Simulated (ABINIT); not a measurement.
# A GW chain in ABINIT: RbH (Fm-3m)

How does a plane-wave GW calculation on RbH (Fm-3m) run from the first input to the gap?

Program: ABINIT 10.8.3. Level of theory: LDA and many-body steps on it, plane waves. Results are calculated unless marked as measured.

The database entry behind the starting cell differs from later determinations by our own check (0.1 to 0.3 % short, probably kX units), so it need not match the best structure at ambient conditions.

### 1. Starting point

Symmetry: Fm-3m, No. 225, cubic system. The conventional cell has a = 6.037 Å, b = 6.037 Å, c = 6.037 Å, α = 90.00°, β = 90.00°, γ = 90.00°. Nearest to Rb lie 6 H at 3.02 Å. H has 6 Rb at 3.02 Å nearest. Farther neighbours are not listed.

The cell and positions come from the Crystallography Open Database and are kept as given unless a step says otherwise.

### 2. Ground state

This step: ABINIT 10.8.3; DFT, LDA, plane waves, norm-conserving pseudopotentials.

The ground-state density comes first.

The input, run.abi:

```
acell 3*1.0 Angstrom
rprim 
  -0.000000000000 3.018500000000 3.018500000000
  3.018500000000 -0.000000000000 3.018500000000
  3.018500000000 3.018500000000 0.000000000000
ntypat 2
znucl 37 1
natom 2
typat 1 2
xred 
  0.000000000000 0.000000000000 0.000000000000
  0.500000000000 0.500000000000 0.500000000000
pp_dirpath "pseudos"
pseudos "Rb.upf, H.upf"
ecut 31
ngkpt 6 6 6
nshiftk 1
shiftk 0 0 0
kptopt 1
chksymbreak 0
nband 10
occopt 1
tolvrs 1e-10
nstep 60
prtwf 0
optforces 0
optstress 0
indata_prefix "in"
outdata_prefix "out"
tmpdata_prefix "tmp"
```

On the command line:

```bash
OMP_NUM_THREADS=1 mpirun -n 4 abinit run.abi > log
```

Numbers of over 12 decimals in the logs are rounded to 6 here.

The program printed:

```text
.Version 10.8.3 of ABINIT. v10.8.2 released Aug 2026.

 Symmetries : space group Fm -3 m (#225); Bravais cF (face-center cubic)
================================================================================
 Values of the parameters that define the memory need of the present run
     intxc =       0    ionmov =       0      iscf =       7    lmnmax =       6
     lnmax =       6     mgfft =      45  mpssoang =       3    mqgrid =    3001
     natom =       2  nloc_mem =       1    nspden =       1   nspinor =       1
    nsppol =       1      nsym =      48    n1xccc =    2501    ntypat =       2
    occopt =       1   xclevel =       1
-    mband =          10        mffmem =           1         mkmem =           4
       mpw =        3076          nfft =       91125          nkpt =          16
================================================================================
  Rough estimation (10% accuracy) of disk space for files :
================================================================================

--------------------------------------------------------------------------------
------------- Echo of variables that govern the present computation ------------
--------------------------------------------------------------------------------
 -outvars: echo values of preprocessed input variables --------
            acell      1.8897261259E+00  1.8897261259E+00  1.8897261259E+00 Bohr

      chksymbreak           0
             ecut      3.10000000E+01 Hartree
-          fftalg         312

              ixc       -1012
              kpt      0.00000000E+00  0.00000000E+00  0.00000000E+00
                       1.66666667E-01  0.00000000E+00  0.00000000E+00
                       3.33333333E-01  0.00000000E+00  0.00000000E+00
                       5.00000000E-01  0.00000000E+00  0.00000000E+00
                       1.66666667E-01  1.66666667E-01  0.00000000E+00
                       3.33333333E-01  1.66666667E-01  0.00000000E+00
                       5.00000000E-01  1.66666667E-01  0.00000000E+00
                      -3.33333333E-01  1.66666667E-01  0.00000000E+00
                      -1.66666667E-01  1.66666667E-01  0.00000000E+00
   [... 5 further rows ...]
                      -3.33333333E-01  3.33333333E-01  1.66666667E-01
                      -3.33333333E-01  5.00000000E-01  1.66666667E-01
         kptrlatt        6    0    0      0    6    0      0    0    6
          kptrlen      4.84012186E+01
P           mkmem           4
            natom           2
            nband          10
            ngfft          45      45      45
             nkpt          16
            nstep          60
             nsym          48
           ntypat           2
              occ      2.000000  2.000000  2.000000  2.000000  2.000000  0.000000
                       0.000000  0.000000  0.000000  0.000000
        optforces           0
        optstress           0
            prtwf           0
            rprim     -0.0000000000E+00  3.0185000000E+00  3.0185000000E+00
[...]
spgroup         225

           tolvrs      1.00000000E-10

             xred      0.0000000000E+00  0.0000000000E+00  0.0000000000E+00
[...]
znucl       37.00000    1.00000

================================================================================

 chkinp: Checking input parameters for consistency.

================================================================================
== DATASET  1 ==================================================================
-   mpi_nproc: 4, omp_nthreads: 1 (-1 if OMP is not activated)

--- !DatasetInfo
iteration_state: {dtset: 1, }
dimensions: {natom: 2, nkpt: 16, mband: 10, nsppol: 1, nspinor: 1, nspden: 1, mpw: 3076, }
cutoff_energies: {ecut:  31.0, pawecutdg:  -1.0, }
electrons: {nelect:   1.00000000E+01, charge:   0.00000000E+00, occopt:   1.00000000E+00, tsmear:   1.00000000E-02, }

 Real(R)+Recip(G) space primitive vectors, cartesian coordinates (Bohr,Bohr^-1):
 R(1)=  0.0000000  5.7041383  5.7041383  G(1)= -0.0876557  0.0876557  0.0876557
 R(2)=  5.7041383  0.0000000  5.7041383  G(2)=  0.0876557 -0.0876557  0.0876557
 R(3)=  5.7041383  5.7041383  0.0000000  G(3)=  0.0876557  0.0876557 -0.0876557
 Unit cell volume ucvol=  3.7119331E+02 bohr^3
 Angles (23,13,12)=  6.00000000E+01  6.00000000E+01  6.00000000E+01 degrees

 getcut: wavevector=  0.0000  0.0000  0.0000  ngfft=  45  45  45
         ecut(hartree)=     31.000   => boxcut(ratio)=   2.17621

--- Pseudopotential description ------------------------------------------------
- Rb Generated using ONCVPSP code by D. R. Hamann
- 37.00000   9.00000  180309                  znucl, zion, pspdat
12 -1012 2 -1 2226                            pspcod,pspxc,lmax,lloc,mmax
     nproj     2     2     2
  pspatm : epsatm=   34.43095479
         --- l  ekb(1:nproj) -->
[...]
pspatm: atomic psp has been read  and splines computed

- H Generated using ONCVPSP code by D. R. Hamann
-  1.00000   1.00000  180309                  znucl, zion, pspdat
12 -1012 1 -1 1180                            pspcod,pspxc,lmax,lloc,mmax
     nproj     2     1     0
  pspatm : epsatm=    0.35439867
         --- l  ekb(1:nproj) -->
             0   -1.665338   -0.519510
             1   -0.275071
 pspatm: atomic psp has been read  and splines computed

   3.47853535E+02                                ecore*ucvol(ha*bohr**3)
--------------------------------------------------------------------------------

_setup2: Arith. and geom. avg. npw (full set) are    3060.986    3060.971

================================================================================

--- !BeginCycle
iteration_state: {dtset: 1, }
solver: {iscf: 7, nstep: 60, nline: 4, wfoptalg: 0, }
tolerances: {tolvrs: 1.00E-10, }

     iter   Etot(hartree)      deltaE(h)  residm     vres2
 ETOT  1  -27.669503584861    -2.767E+01 5.615E-02 1.836E+02
 ETOT  2  -27.695580894788    -2.608E-02 1.393E-03 1.113E+00
 ETOT  3  -27.695826677725    -2.458E-04 3.842E-04 3.076E-01
 ETOT  4  -27.695845128077    -1.845E-05 1.311E-04 5.161E-04
 ETOT  5  -27.695845149976    -2.190E-08 7.291E-05 8.949E-05
 ETOT  6  -27.695845156260    -6.284E-09 3.107E-05 1.949E-06
 ETOT  7  -27.695845156304    -4.406E-11 2.389E-05 2.950E-07
 ETOT  8  -27.695845156321    -1.647E-11 1.100E-05 2.323E-10
 ETOT  9  -27.695845156319     1.293E-12 8.053E-06 2.023E-12

 At SCF step    9       vres2   =  2.02E-12 < tolvrs=  1.00E-10 =>converged.

--- !ResultsGS
iteration_state: {dtset: 1, }
comment   : Summary of ground state results
lattice_vectors:
- [ -0.0000000,   5.7041383,   5.7041383, ]
- [  5.7041383,  -0.0000000,   5.7041383, ]
- [  5.7041383,   5.7041383,   0.0000000, ]
lattice_lengths: [   8.06687,    8.06687,    8.06687, ]
lattice_angles: [ 60.000,  60.000,  60.000, ] # degrees, (23, 13, 12)
lattice_volume:   3.7119331E+02
convergence: {deltae:  1.293E-12, res2:  2.023E-12, residm:  8.053E-06, diffor:  0.000E+00, }
etotal    :  -2.76958452E+01
entropy   :   0.00000000E+00
fermie    :  -2.02276083E-02
cartesian_stress_tensor: null
pressure_GPa: null
xred      :
- [  0.0000E+00,   0.0000E+00,   0.0000E+00, Rb]
- [  5.0000E-01,   5.0000E-01,   5.0000E-01,  H]
cartesian_forces: null
force_length_stats: {min: null, max: null, mean: null, }

 Integrated electronic density in atomic spheres:
 ------------------------------------------------
 Atom  Sphere_radius  Integrated_density
    1        2.00000          6.01092722
    2        2.00000          1.08745979
================================================================================

 ----iterations are completed or convergence reached----

 Mean square residual over all n,k,spin=   54.135E-09; max=  80.528E-07
 reduced coordinates (array xred) for    2 atoms
       0.000000000000      0.000000000000      0.000000000000
       0.500000000000      0.500000000000      0.500000000000
 rms dE/dt=  0.0000E+00; max dE/dt=  0.0000E+00; dE/dt below (all hartree)
    1       0.000000000000      0.000000000000      0.000000000000
    2       0.000000000000      0.000000000000      0.000000000000

 cartesian coordinates (angstrom) at end:
    1      0.000000     0.000000     0.000000
    2      3.018500     3.018500     3.018500
 length scales=  1.889726125908  1.889726125908  1.889726125908 bohr
              =  1.000000000000  1.000000000000  1.000000000000 angstroms
 prteigrs : about to open file out_EIG
 Fermi (or HOMO) energy (hartree) =  -0.02023   Average Vxc (hartree)=  -0.27963
 Eigenvalues (hartree) for nkpt=  16  k points:
 kpt#   1, nband= 10, wtk=  0.00463, kpt=  0.0000  0.0000  0.0000 (reduced coord)
  -0.98069   -0.38849   -0.38849   -0.38849   -0.09378    0.22017    0.22210    0.22210
   0.22210    0.29067
 prteigrs : prtvol=0 or 1, do not print more k-points.

--- !EnergyTerms
iteration_state     : {dtset: 1, }
comment             : Components of total free energy in Hartree
kinetic             :  7.76179790735029E+00
hartree             :  5.18620484812819E+00
xc                  : -7.34362867565807E+00
Ewald energy        : -1.73371445621375E+01
psp_core            :  9.37122321212421E-01
local_psp           : -1.56243138633681E+01
non_local_psp       : -1.27588313184652E+00
total_energy        : -2.76958451563194E+01
total_energy_eV     : -7.53642339957488E+02
band_energy         : -4.41867222934725E+00

== END DATASET(S) ==============================================================
================================================================================

 -outvars: echo values of variables after computation  --------
           etotal     -2.7695845156E+01
            nband          10
             nkpt          16
          spgroup         225
 [... the other variables as echoed above ...]

 Calculation completed.
```

The job ended after 5.2 s (4 MPI ranks of Intel Xeon Platinum 8488C (Sapphire Rapids), shared host; peak memory 0.35 GiB).

This step gave:

| Property | Result |
| --- | --- |
| total energy | -753.6423 eV |
| gap | 2.536 eV |
| k of the valence top | 0.5, 0, 0 |
| k of the conduction bottom | 0.5, 0, 0 |
| least direct gap | 2.536 eV |

The gap is direct, at (0.500, 0.000, 0.000).

[end of part 1 of 3]

[Paths, hosts, dates, memory and timing lines, banners, echoed tables and standing remarks are left out of the program output.]

[Logs are printed without paths, hosts, clocks, repeated set-up lines and the standing remarks that a program may print on its own settings, such as how far it seeks lower states.]

[Runs of the session that timed out or met a known fault of the program may be left out.]

[Hosts, paths, dates, database ids (printed as entryN), source tags and the programs' standing remarks are cut or masked in the printed files.]

[G0W0 gaps are taken among the corrected bands and points alone; a level outside them can change the order at an edge.]

[Where the unnamed code stands beside ABINIT at settings called matched, ABINIT's density can come from a denser mesh and the files from another edition; pairs whose starting gaps differed by over 0.03 eV were left out, so agreement reads better than it is.]
